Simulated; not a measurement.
# AlH3 (R-3c): the host for defect calculations

Aim: the runs on the perfect crystal AlH3 (R-3c) that a defect calculation needs first.

Program: an electronic-structure code. Level of theory: plane-wave PAW DFT, r2SCAN; relaxation of the defect-free supercell from random displacements, a test of the host's stability; PAW set soft_1. Results are calculated unless marked as measured.

### Step 1. Starting point

The cell holds 64 atoms: 16 Al and 48 H. Cell: a = 9.361 Å, b = 9.361 Å, c = 9.361 Å, α = 56.5°, β = 56.5°, γ = 56.5°.

### Step 2. Defect free supercell relaxed from displaced atoms

The input displaces the atoms at random before the relaxation, so that it can leave a symmetric saddle if there is one.

File pristine.rattled/input.yaml:

```yaml
crystal:
  lattice:
    - [4.4307885166, 2.5581169762, 7.8393997663]
    - [-4.4307885166, 2.5581169762, 7.8393997663]
    - [0.0, -5.1162338521, 7.8393997991]
  atoms:
    - { symbol: Al, position: [0.25, 0.25, 0.25] }
    - { symbol: Al, position: [0.0, 0.0, 0.0] }
    - { symbol: H, position: [0.1887347494, 0.375, 0.0612652506] }
    - { symbol: H, position: [0.375, 0.0612652506, 0.1887347494] }
    - { symbol: H, position: [0.4387347494, 0.3112652506, 0.125] }
    - { symbol: H, position: [0.125, 0.4387347494, 0.3112652506] }
    - { symbol: H, position: [0.3112652506, 0.125, 0.4387347494] }
    - { symbol: H, position: [0.0612652506, 0.1887347494, 0.375] }
    - { symbol: Al, position: [0.25, 0.25, 0.75] }
    - { symbol: Al, position: [0.0, 0.0, 0.5] }
    - { symbol: H, position: [0.1887347494, 0.375, 0.5612652506] }
    - { symbol: H, position: [0.375, 0.0612652506, 0.6887347494] }
    - { symbol: H, position: [0.4387347494, 0.3112652506, 0.625] }
    - { symbol: H, position: [0.125, 0.4387347494, 0.8112652506] }
    - { symbol: H, position: [0.3112652506, 0.125, 0.9387347494] }
    - { symbol: H, position: [0.0612652506, 0.1887347494, 0.875] }
    - { symbol: Al, position: [0.25, 0.75, 0.25] }
    - { symbol: Al, position: [0.0, 0.5, 0.0] }
    - { symbol: H, position: [0.1887347494, 0.875, 0.0612652506] }
    - { symbol: H, position: [0.375, 0.5612652506, 0.1887347494] }
    - { symbol: H, position: [0.4387347494, 0.8112652506, 0.125] }
    - { symbol: H, position: [0.125, 0.9387347494, 0.3112652506] }
    - { symbol: H, position: [0.3112652506, 0.625, 0.4387347494] }
    - { symbol: H, position: [0.0612652506, 0.6887347494, 0.375] }
    - { symbol: Al, position: [0.25, 0.75, 0.75] }
    - { symbol: Al, position: [0.0, 0.5, 0.5] }
    - { symbol: H, position: [0.1887347494, 0.875, 0.5612652506] }
    - { symbol: H, position: [0.375, 0.5612652506, 0.6887347494] }
    - { symbol: H, position: [0.4387347494, 0.8112652506, 0.625] }
    - { symbol: H, position: [0.125, 0.9387347494, 0.8112652506] }
    - { symbol: H, position: [0.3112652506, 0.625, 0.9387347494] }
    - { symbol: H, position: [0.0612652506, 0.6887347494, 0.875] }
    - { symbol: Al, position: [0.75, 0.25, 0.25] }
    - { symbol: Al, position: [0.5, 0.0, 0.0] }
    - { symbol: H, position: [0.6887347494, 0.375, 0.0612652506] }
    - { symbol: H, position: [0.875, 0.0612652506, 0.1887347494] }
    - { symbol: H, position: [0.9387347494, 0.3112652506, 0.125] }
    - { symbol: H, position: [0.625, 0.4387347494, 0.3112652506] }
    - { symbol: H, position: [0.8112652506, 0.125, 0.4387347494] }
    - { symbol: H, position: [0.5612652506, 0.1887347494, 0.375] }
    - { symbol: Al, position: [0.75, 0.25, 0.75] }
    - { symbol: Al, position: [0.5, 0.0, 0.5] }
    - { symbol: H, position: [0.6887347494, 0.375, 0.5612652506] }
    - { symbol: H, position: [0.875, 0.0612652506, 0.6887347494] }
    - { symbol: H, position: [0.9387347494, 0.3112652506, 0.625] }
    - { symbol: H, position: [0.625, 0.4387347494, 0.8112652506] }
    - { symbol: H, position: [0.8112652506, 0.125, 0.9387347494] }
    - { symbol: H, position: [0.5612652506, 0.1887347494, 0.875] }
    - { symbol: Al, position: [0.75, 0.75, 0.25] }
    - { symbol: Al, position: [0.5, 0.5, 0.0] }
    - { symbol: H, position: [0.6887347494, 0.875, 0.0612652506] }
    - { symbol: H, position: [0.875, 0.5612652506, 0.1887347494] }
    - { symbol: H, position: [0.9387347494, 0.8112652506, 0.125] }
    - { symbol: H, position: [0.625, 0.9387347494, 0.3112652506] }
    - { symbol: H, position: [0.8112652506, 0.625, 0.4387347494] }
    - { symbol: H, position: [0.5612652506, 0.6887347494, 0.375] }
    - { symbol: Al, position: [0.75, 0.75, 0.75] }
    - { symbol: Al, position: [0.5, 0.5, 0.5] }
    - { symbol: H, position: [0.6887347494, 0.875, 0.5612652506] }
    - { symbol: H, position: [0.875, 0.5612652506, 0.6887347494] }
    - { symbol: H, position: [0.9387347494, 0.8112652506, 0.625] }
    - { symbol: H, position: [0.625, 0.9387347494, 0.8112652506] }
    - { symbol: H, position: [0.8112652506, 0.625, 0.9387347494] }
    - { symbol: H, position: [0.5612652506, 0.6887347494, 0.875] }
basis:
  ecutwfc: 500
  xc_grid: 2
hamiltonian:
  xc: r2scan
  pseudopotentials: { kind: paw, paw: { folder: soft_1 } }
kpoints:
  mp_grid: { grid: [1, 1, 1] }
scf:
  occupations: { method: fermi_dirac, width: 0.01 }
  max_iter: 80
output:
  forces: true
relax:
  f_tol: 0.01
  max_steps: 120
  random_displacement: { amplitude: 0.08, seed: 1386 }
checkpoint:
  write: "../pristine.rattled.run"
  compress: false
  write_wavefunctions: false
  write_every: 100000
```

Run with:

```sh
$ dft run input.yaml --threads 4 --pin off --max-ram 7536MiB --backend cpu --events-out ev --progress --plain --runs-dir out
```

Numbers of over 12 decimals in the logs are rounded to 6 here.

The log of the run:

```text
[... repeated set-up lines and file paths are left out, and long positions are rounded to six places ...]
Engine: dft, aarch64-unknown-linux-gnu
Pseudopotentials: kind: paw
Pseudopotential: Al, paw, valence charge 3, recommended cutoff 500 eV (meta_gga), soft_1/Al.paw
Pseudopotential: H, paw, valence charge 1, recommended cutoff 500 eV (meta_gga), soft_1/H.paw
Functional definition: r2SCAN
  parameter k0 = 0.174
  parameter k1 = 0.065
  parameter a1 = 4.9479
  exchange = r2scan_x(k0 = k0, k1 = k1, a1 = a1)
  correlation = r2scan_c
Crystal: 64 atoms, lattice volume = 533.133 Å³
Basis set: ecut = 500 eV, 13517 PW (Γ), exchange–correlation on 144×144×144 points (8 copies of the dense FFT grid, shifted against one another)
Bands: 112, of which v1, the nominal top of the filled ones, is band 48 counted from 1 (47 counted from 0)
Symmetry: 1 space group operations
k-points: 1
Non-local potential: Al, projectors of the file, l = 0: 2, l = 1: 2, l = 2: 1
Non-local potential: H, projectors of the file, l = 0: 2, l = 1: 1
PAW form: soft (Blöchl's): semilocal exchange-correlation on the pseudo side does not see the compensation charge
PAW frozen core: Al, regenerated for the run's functional (the file was generated under x = pbe(κ = 0.804, μ = 0.219515), c = pbe(β = 0.066725))
PAW one-centre angular grid: Al, 302 points (default); XC on 160 Gauss nodes
PAW one-centre angular grid: H, 302 points (default); XC on 160 Gauss nodes
Initial density: superposition of atomic densities (chi_scale 0.1, normalization cell, long waves kept (reshape's long-wave potential 0.02 eV rms))
Initial wavefunctions: pseudopotential atomic-orbital guess
Functional: x = r2scan, c = r2scan; τ floored in thin density (d = 2e-4 eV/Å³)
SCF iter   1: F=—  HF=-9417.794636 eV  |F-HF|=—  |Δ(HF+E_count)|=         —  Δρ=9.28e-2  dr2=3.43e1  dr2_τ=3.44e-1  ethr=3.10e-3  ⟨swp⟩=6.0  Hψ=560  notcnv=0  defer=34
preconditioner: auto → Resta (q_TF=auto, 2.050 Å⁻¹)  ε∞=2.6  [insulator: Δε(μ)=3.468 eV  Ē_g=12.585 eV  σ=0.010 eV  W_gap=1.00  n_scr=70 (ndim 8)  ℏωp=15.8 eV  f_vac=0.000  D(μ)=0.00/eV (n_scr^D=0)  ε∞_Penn≈2.6]
SCF iter   2: F=—  HF=-9414.453264 eV  |F-HF|=—  |Δ(HF+E_count)|=    3.34e0  Δρ=4.80e-2  dr2=9.67e0  dr2_τ=1.93e-1  ethr=3.10e-3  ⟨swp⟩=3.0  Hψ=184  notcnv=0  defer=57
SCF iter   3: F=—  HF=-9413.463916 eV  |F-HF|=—  |Δ(HF+E_count)|=   9.89e-1  Δρ=4.04e-3  dr2=3.32e-2  dr2_τ=4.51e-3  ethr=3.10e-3  ⟨swp⟩=2.0  Hψ=110  notcnv=0
automatic band count: iteration 3 solves 55 bands in place of 112: the levels show a gap, and the empty bands left out lie too high to hold charge; the band table lists the bands solved (type scf.n_extra_bands for more)
SCF iter   4: F=—  HF=-9413.503022 eV  |F-HF|=—  |Δ(HF+E_count)|=   3.91e-2  Δρ=5.27e-4  dr2=1.72e-3  dr2_τ=1.69e-5  ethr=3.46e-5  ⟨swp⟩=3.0  Hψ=113  notcnv=0
SCF iter   5: F=—  HF=-9413.503197 eV  |F-HF|=—  |Δ(HF+E_count)|=   1.75e-4  Δρ=8.28e-5  dr2=3.35e-5  dr2_τ=1.35e-6  ethr=1.79e-6  ⟨swp⟩=3.0  Hψ=108  notcnv=0
SCF iter   6: F=-9413.503217 eV  HF=-9413.503217 eV  |F-HF|=8.93e-8  |Δ(HF+E_count)|=   2.05e-5  Δρ=1.53e-5  dr2=1.57e-6  dr2_τ=3.10e-8  ethr=2.60e-9  ⟨swp⟩=5.0  Hψ=212  notcnv=0
SCF 1 converged in 6 iterations: F = -9413.503217 eV  dr2 = 1.57e-6
  greatest PAW one-centre occupation: 0.400 electrons in one spin orbital (limit 2), on the H atom at site 11 (counted from 0), in its partial waves of l = 0
relax step   1: F+E_penalty+E_count = -9413.50321747 eV  Δ(F+E_penalty+E_count) = +0.000e0 eV  max|allowed force component| = 1.646e0 eV/Å  Δτ_max = 0.0000 Å  (6 SCF iters, dr2 threshold 2.50e-6 eV, accepted)
[... the SCF cycles and remarks between the steps are left out from here to the last step ...]
relax step   2: F+E_penalty+E_count = -9414.73615844 eV  Δ(F+E_penalty+E_count) = -1.233e0 eV  max|allowed force component| = 5.576e-1 eV/Å  Δτ_max = 0.1617 Å  (5 SCF iters, dr2 threshold 1.00e-4 eV, accepted)
relax step   3: F+E_penalty+E_count = -9414.96280433 eV  Δ(F+E_penalty+E_count) = -2.266e-1 eV  max|allowed force component| = 1.514e-2 eV/Å  Δτ_max = 0.0816 Å  (5 SCF iters, dr2 threshold 1.94e-5 eV, accepted)
relax step   4: F+E_penalty+E_count = -9414.96280449 eV  Δ(F+E_penalty+E_count) = -1.647e-7 eV  max|allowed force component| = 1.514e-2 eV/Å  Δτ_max = 0.0000 Å  (3 SCF iters, accepted)
SCF iter   1: F=—  HF=-9414.963620 eV  |F-HF|=—  |Δ(HF+E_count)|=         —  Δρ=6.32e-4  dr2=1.26e-3  dr2_τ=6.49e-5  ethr=1.56e-5  ⟨swp⟩=2.0  Hψ=125  notcnv=0  defer=2
automatic band count: iteration 1 solves 55 bands in place of 112: the levels show a gap, and the empty bands left out lie too high to hold charge; the band table lists the bands solved (type scf.n_extra_bands for more)
SCF iter   2: F=—  HF=-9414.963475 eV  |F-HF|=—  |Δ(HF+E_count)|=   1.45e-4  Δρ=3.60e-4  dr2=4.39e-4  dr2_τ=6.09e-6  ethr=1.31e-6  ⟨swp⟩=2.0  Hψ=66  notcnv=0  defer=2
SCF iter   3: F=—  HF=-9414.963421 eV  |F-HF|=—  |Δ(HF+E_count)|=   5.40e-5  Δρ=2.51e-5  dr2=1.48e-6  dr2_τ=9.98e-8  ethr=4.57e-7  ⟨swp⟩=1.0  Hψ=53  notcnv=0  defer=2
SCF iter   4: F=—  HF=-9414.963540 eV  |F-HF|=—  |Δ(HF+E_count)|=   1.20e-4  Δρ=7.13e-6  dr2=2.72e-7  dr2_τ=6.59e-9  ethr=1.04e-10  ⟨swp⟩=5.0  Hψ=236  notcnv=0
SCF iter   5: F=-9414.963541 eV  HF=-9414.963541 eV  |F-HF|=9.64e-11  |Δ(HF+E_count)|=   2.28e-7  Δρ=1.30e-6  dr2=9.46e-9  dr2_τ=3.52e-10  ethr=1.04e-10  ⟨swp⟩=4.0  Hψ=203  notcnv=0
SCF 5 converged in 5 iterations: F = -9414.963541 eV  dr2 = 9.46e-9
relax step   5: F+E_penalty+E_count = -9414.96354054 eV  Δ(F+E_penalty+E_count) = -7.361e-4 eV  max|allowed force component| = 7.643e-4 eV/Å  Δτ_max = 0.0076 Å  (5 SCF iters, accepted)
iter 1 solved again at ethr=9.90e-12 eV; its pass at ethr=3.10e-3 eV (dr2=9.50e-9 eV) is discarded
SCF iter   1: F=—  HF=-9414.963541 eV  |F-HF|=—  |Δ(HF+E_count)|=         —  Δρ=1.30e-6  dr2=9.49e-9  dr2_τ=3.52e-10  ethr=9.90e-12  ⟨swp⟩=2.0  Hψ=439  notcnv=0  defer=57
SCF iter   2: F=-9414.963541 eV  HF=-9414.963541 eV  |F-HF|=2.47e-10  |Δ(HF+E_count)|=   2.12e-9  Δρ=6.51e-7  dr2=2.03e-9  dr2_τ=3.83e-11  ethr=9.89e-12  ⟨swp⟩=2.0  Hψ=164  notcnv=0
SCF 6 converged in 2 iterations: F = -9414.963541 eV  dr2 = 2.03e-9
SCF converged after 2 iterations
Free energy (F): -9414.963541 eV
Harris-Foulkes:  -9414.963541 eV  (|F-HF|=2.47e-10)
Internal energy: -9414.963541 eV  (E = F + TS)
E sigma→0 (E₀):  -9414.963541 eV
Fermi energy:    2.335630 eV
--- Per-component energies (eV) ---
  E_band       = -223.022899
  E_kinetic    = 1068.807139
  E_local      = -674.754863  (includes V_loc(G=0)·N_el)
  E_nonlocal   = 164.044568
  E_hartree    = 194.467670
  E_xc         = -1010.384097
  E_vxc        = -1123.767190  (∫ρ·V_xc dr)
  E_paw        = -7627.216138  (= ΣΔE_a)
  E_vpaw       = -92.022377  (= ΣTr[D̂ρ^β])
  E_aug_tail   = -0.004262  (compensation charges beyond the density's cutoff)
  E_vtau       = 45.738665  (kinetic-family band-sum trace: ∫τ·v_τ [+ j·A + Jᵃ·Aᵃ] dr)
  E_ewald      = -1528.961828
  E_core_change = -0.961729  (= ΣΔE_core)
  E_smearing   = -0.000000  (= −TS)
  E_closure    = -0.000000  (closes the sum)
  Σ components = -9414.963541   (vs F -9414.963541, Δ=0.00e0)
--- Forces (eV/Å), atoms counted from 1 ---
  atom   1  Al     0.00029739    -0.00027789     0.00011768
  atom   2  Al    -0.00057564    -0.00014146     0.00034443
  atom   3  H     -0.00012278     0.00011217    -0.00003746
  atom   4  H      0.00014944    -0.00009175    -0.00004125
  atom   5  H      0.00004309    -0.00027457    -0.00021844
  atom   6  H      0.00036757     0.00023297     0.00011459
  atom   7  H      0.00004263     0.00011954     0.00004553
  atom   8  H      0.00040143     0.00029693    -0.00002220
  atom   9  Al     0.00044560    -0.00044848     0.00027861
  atom  10  Al     0.00028349     0.00008795     0.00049280
  atom  11  H      0.00047825    -0.00007122    -0.00076935
  atom  12  H      0.00031475    -0.00059161     0.00024645
  atom  13  H     -0.00028713     0.00000946    -0.00038072
  atom  14  H      0.00028851    -0.00028471    -0.00024190
  atom  15  H      0.00024052    -0.00029757     0.00037827
  atom  16  H     -0.00008969    -0.00055079    -0.00035453
  atom  17  Al    -0.00040324    -0.00037030     0.00047829
  atom  18  Al    -0.00040171    -0.00013115    -0.00032537
  atom  19  H      0.00012950    -0.00014073     0.00046913
  atom  20  H      0.00003606    -0.00045469     0.00000168
  atom  21  H     -0.00005129    -0.00026012    -0.00019405
  atom  22  H      0.00022770     0.00047376    -0.00072995
  atom  23  H     -0.00061248    -0.00050144    -0.00014652
  atom  24  H      0.00030979    -0.00002669    -0.00003108
  atom  25  Al    -0.00024744     0.00022006     0.00030360
  atom  26  Al    -0.00012937    -0.00010202    -0.00029383
  atom  27  H      0.00001987     0.00019579     0.00007581
  atom  28  H     -0.00016188    -0.00030031     0.00046058
  atom  29  H     -0.00006935     0.00012346    -0.00017784
  atom  30  H      0.00009486     0.00029587     0.00011812
  atom  31  H     -0.00019204    -0.00028103     0.00035870
  atom  32  H      0.00019543     0.00041291     0.00010591
  atom  33  Al    -0.00001867     0.00011597     0.00051249
  atom  34  Al    -0.00019540     0.00005514    -0.00024299
  atom  35  H     -0.00041280    -0.00021891    -0.00013842
  atom  36  H     -0.00055665    -0.00021247    -0.00047828
  atom  37  H     -0.00005377     0.00003970     0.00036267
  atom  38  H     -0.00046109    -0.00010948    -0.00010432
  atom  39  H      0.00005160    -0.00020387     0.00028760
  atom  40  H     -0.00027652    -0.00012410     0.00043823
  atom  41  Al     0.00001829     0.00026804    -0.00007715
  atom  42  Al     0.00018817    -0.00007446     0.00010998
  atom  43  H     -0.00025465     0.00018320     0.00037081
  atom  44  H      0.00006480     0.00071062     0.00032596
  atom  45  H      0.00021337     0.00006429    -0.00020882
  atom  46  H     -0.00016709    -0.00009919    -0.00024854
  atom  47  H      0.00022906     0.00020565    -0.00044674
  atom  48  H     -0.00033028     0.00023248    -0.00041201
  atom  49  Al     0.00004606    -0.00008187     0.00064128
  atom  50  Al     0.00063317     0.00012007     0.00014041
  atom  51  H     -0.00017449     0.00063669    -0.00068370
  atom  52  H     -0.00047769     0.00008361    -0.00051244
  atom  53  H      0.00013117     0.00001952    -0.00017418
  atom  54  H     -0.00002558     0.00047423     0.00015382
  atom  55  H     -0.00018131     0.00005829     0.00005503
  atom  56  H     -0.00057231     0.00020895    -0.00020283
  atom  57  Al     0.00043162     0.00001441    -0.00000539
  atom  58  Al     0.00030420    -0.00029048     0.00038806
  atom  59  H     -0.00006370     0.00006715    -0.00033032
  atom  60  H      0.00013462     0.00031309    -0.00035533
  atom  61  H      0.00030964    -0.00019599     0.00037531
  atom  62  H     -0.00010627     0.00037250    -0.00020709
  atom  63  H      0.00036550     0.00036486     0.00051063
  atom  64  H      0.00017949    -0.00000525    -0.00028076
  max |Σ_I F_I| component: 2.52e-5 eV/Å
--- Relaxed structure (5 steps of the walk, 5 accepted, 0 SCFs on fresh bases) ---
  F+E_penalty+E_count = -9414.96354054 eV   max|allowed force component| = 7.643e-4 eV/Å
  atoms:
    - { symbol: Al, position: [0.249824, 0.250058, 0.250795] }
    - { symbol: Al, position: [-0.000118, 2.9492749679880804e-5, 0.000761] }
    - { symbol: H, position: [0.192137, 0.375026, 0.058504] }
    - { symbol: H, position: [0.374822, 0.057768, 0.193083] }
    - { symbol: H, position: [0.442120, 0.307772, 0.125789] }
    - { symbol: H, position: [0.124823, 0.442337, 0.308517] }
    - { symbol: H, position: [0.307548, 0.125044, 0.443072] }
    - { symbol: H, position: [0.057524, 0.192342, 0.375823] }
    - { symbol: Al, position: [0.249857, 0.250074, 0.750759] }
    - { symbol: Al, position: [-0.000182, 4.83631481532909e-5, 0.500797] }
    - { symbol: H, position: [0.192138, 0.375136, 0.558479] }
    - { symbol: H, position: [0.374836, 0.057818, 0.693007] }
    - { symbol: H, position: [0.442177, 0.307729, 0.625779] }
    - { symbol: H, position: [0.124866, 0.442360, 0.808475] }
    - { symbol: H, position: [0.307586, 0.125052, 0.943035] }
    - { symbol: H, position: [0.057602, 0.192327, 0.875744] }
    - { symbol: Al, position: [0.249864, 0.750051, 0.250757] }
    - { symbol: Al, position: [-0.000150, 0.500030, 0.000789] }
    - { symbol: H, position: [0.192170, 0.875030, 0.058460] }
    - { symbol: H, position: [0.374862, 0.557774, 0.193034] }
    - { symbol: H, position: [0.442146, 0.807765, 0.125774] }
    - { symbol: H, position: [0.124875, 0.942315, 0.308519] }
    - { symbol: H, position: [0.307637, 0.625018, 0.443005] }
    - { symbol: H, position: [0.057559, 0.692358, 0.375768] }
    - { symbol: Al, position: [0.249847, 0.750015, 0.750777] }
    - { symbol: Al, position: [-0.000154, 0.500063, 0.500797] }
    - { symbol: H, position: [0.192104, 0.875032, 0.558518] }
    - { symbol: H, position: [0.374846, 0.557749, 0.693035] }
    - { symbol: H, position: [0.442117, 0.807753, 0.625807] }
    - { symbol: H, position: [0.124832, 0.942303, 0.808503] }
    - { symbol: H, position: [0.307578, 0.625011, 0.943043] }
    - { symbol: H, position: [0.057543, 0.692320, 0.875806] }
    - { symbol: Al, position: [0.749872, 0.250018, 0.250751] }
    - { symbol: Al, position: [0.499848, 4.7770687733372785e-5, 0.000805] }
    - { symbol: H, position: [0.692163, 0.375034, 0.058464] }
    - { symbol: H, position: [0.874941, 0.057726, 0.193052] }
    - { symbol: H, position: [0.942155, 0.307741, 0.125753] }
    - { symbol: H, position: [0.624909, 0.442286, 0.308481] }
    - { symbol: H, position: [0.807562, 0.125028, 0.443053] }
    - { symbol: H, position: [0.557598, 0.192300, 0.375715] }
    - { symbol: Al, position: [0.749864, 0.250028, 0.750802] }
    - { symbol: Al, position: [0.499841, 3.5710964209234586e-5, 0.500779] }
    - { symbol: H, position: [0.692151, 0.374978, 0.558521] }
    - { symbol: H, position: [0.874813, 0.057722, 0.693119] }
    - { symbol: H, position: [0.942139, 0.307763, 0.625808] }
    - { symbol: H, position: [0.624871, 0.442334, 0.808485] }
    - { symbol: H, position: [0.807569, 0.125063, 0.943093] }
    - { symbol: H, position: [0.557579, 0.192311, 0.875848] }
    - { symbol: Al, position: [0.749875, 0.750008, 0.250795] }
    - { symbol: Al, position: [0.499850, 0.500047, 0.000770] }
    - { symbol: H, position: [0.692126, 0.875030, 0.058549] }
    - { symbol: H, position: [0.874907, 0.557716, 0.193090] }
    - { symbol: H, position: [0.942138, 0.807757, 0.125803] }
    - { symbol: H, position: [0.624834, 0.942278, 0.308536] }
    - { symbol: H, position: [0.807568, 0.625026, 0.443091] }
    - { symbol: H, position: [0.557620, 0.692261, 0.375807] }
    - { symbol: Al, position: [0.749823, 0.750053, 0.750807] }
    - { symbol: Al, position: [0.499888, 0.500008, 0.500761] }
    - { symbol: H, position: [0.692107, 0.875060, 0.558526] }
    - { symbol: H, position: [0.874839, 0.557767, 0.693092] }
    - { symbol: H, position: [0.942105, 0.807769, 0.625772] }
    - { symbol: H, position: [0.624860, 0.942322, 0.808534] }
    - { symbol: H, position: [0.807536, 0.625024, 0.943103] }
    - { symbol: H, position: [0.557536, 0.692350, 0.875797] }
```

Elapsed: 62 s, on 4 threads of Arm Neoverse N1, shared host; peak memory 0.75 GiB; 2 min of CPU time.

Relaxation path:

```tsv
step	energy less that of the first step (eV)	largest force component (eV/Å)
1	0.0000	1.6459
2	-1.2329	0.5576
3	-1.4596	0.0151
4	-1.4596	0.0151
5	-1.4603	0.0008
```

The atoms that moved most (Å, from the sites as typed, ahead of the random displacement, the mean shift of all atoms taken out):

```tsv
atom	dx	dy	dz	length
H44	0.016	-0.028	0.000	0.032
H19	0.016	0.027	0.000	0.032
H63	-0.016	-0.028	0.000	0.032
H8	-0.032	0.000	0.000	0.032
H14	-0.016	0.027	0.000	0.032
H64	-0.032	0.000	0.000	0.032
H13	0.032	0.000	0.000	0.032
H52	0.016	-0.027	0.000	0.032
```

The relaxation ends 23 meV an atom lower than the displaced start, with a largest force component of 7.6e-4 eV/Å.

### Step 3. Summary of results

```yaml
symmetric_supercell_less_the_displaced_and_relaxed_one: 0.000 eV
```

**Reading.** The energy fell by 1.460 eV from the randomly displaced start; against the sites as typed, H44 ends farthest off, by 0.03 Å, once the mean shift is taken out. The displaced cell ends within 0.01 eV of the symmetric one, so no lower structure shows in this supercell. All at zero temperature.

[Logs are printed without paths, hosts, clocks, repeated set-up lines and the standing remarks that a program may print on its own settings, such as how far it seeks lower states.]

[Hosts, paths, dates, database ids (printed as entryN), source tags and the programs' standing remarks are cut or masked in the printed files.]

[Runs of the host that timed out are not shown.]

[For some hosts the program warned that the k-mesh of the response run may be too coarse for force constants and the static dielectric constant; such warnings are not always shown.]
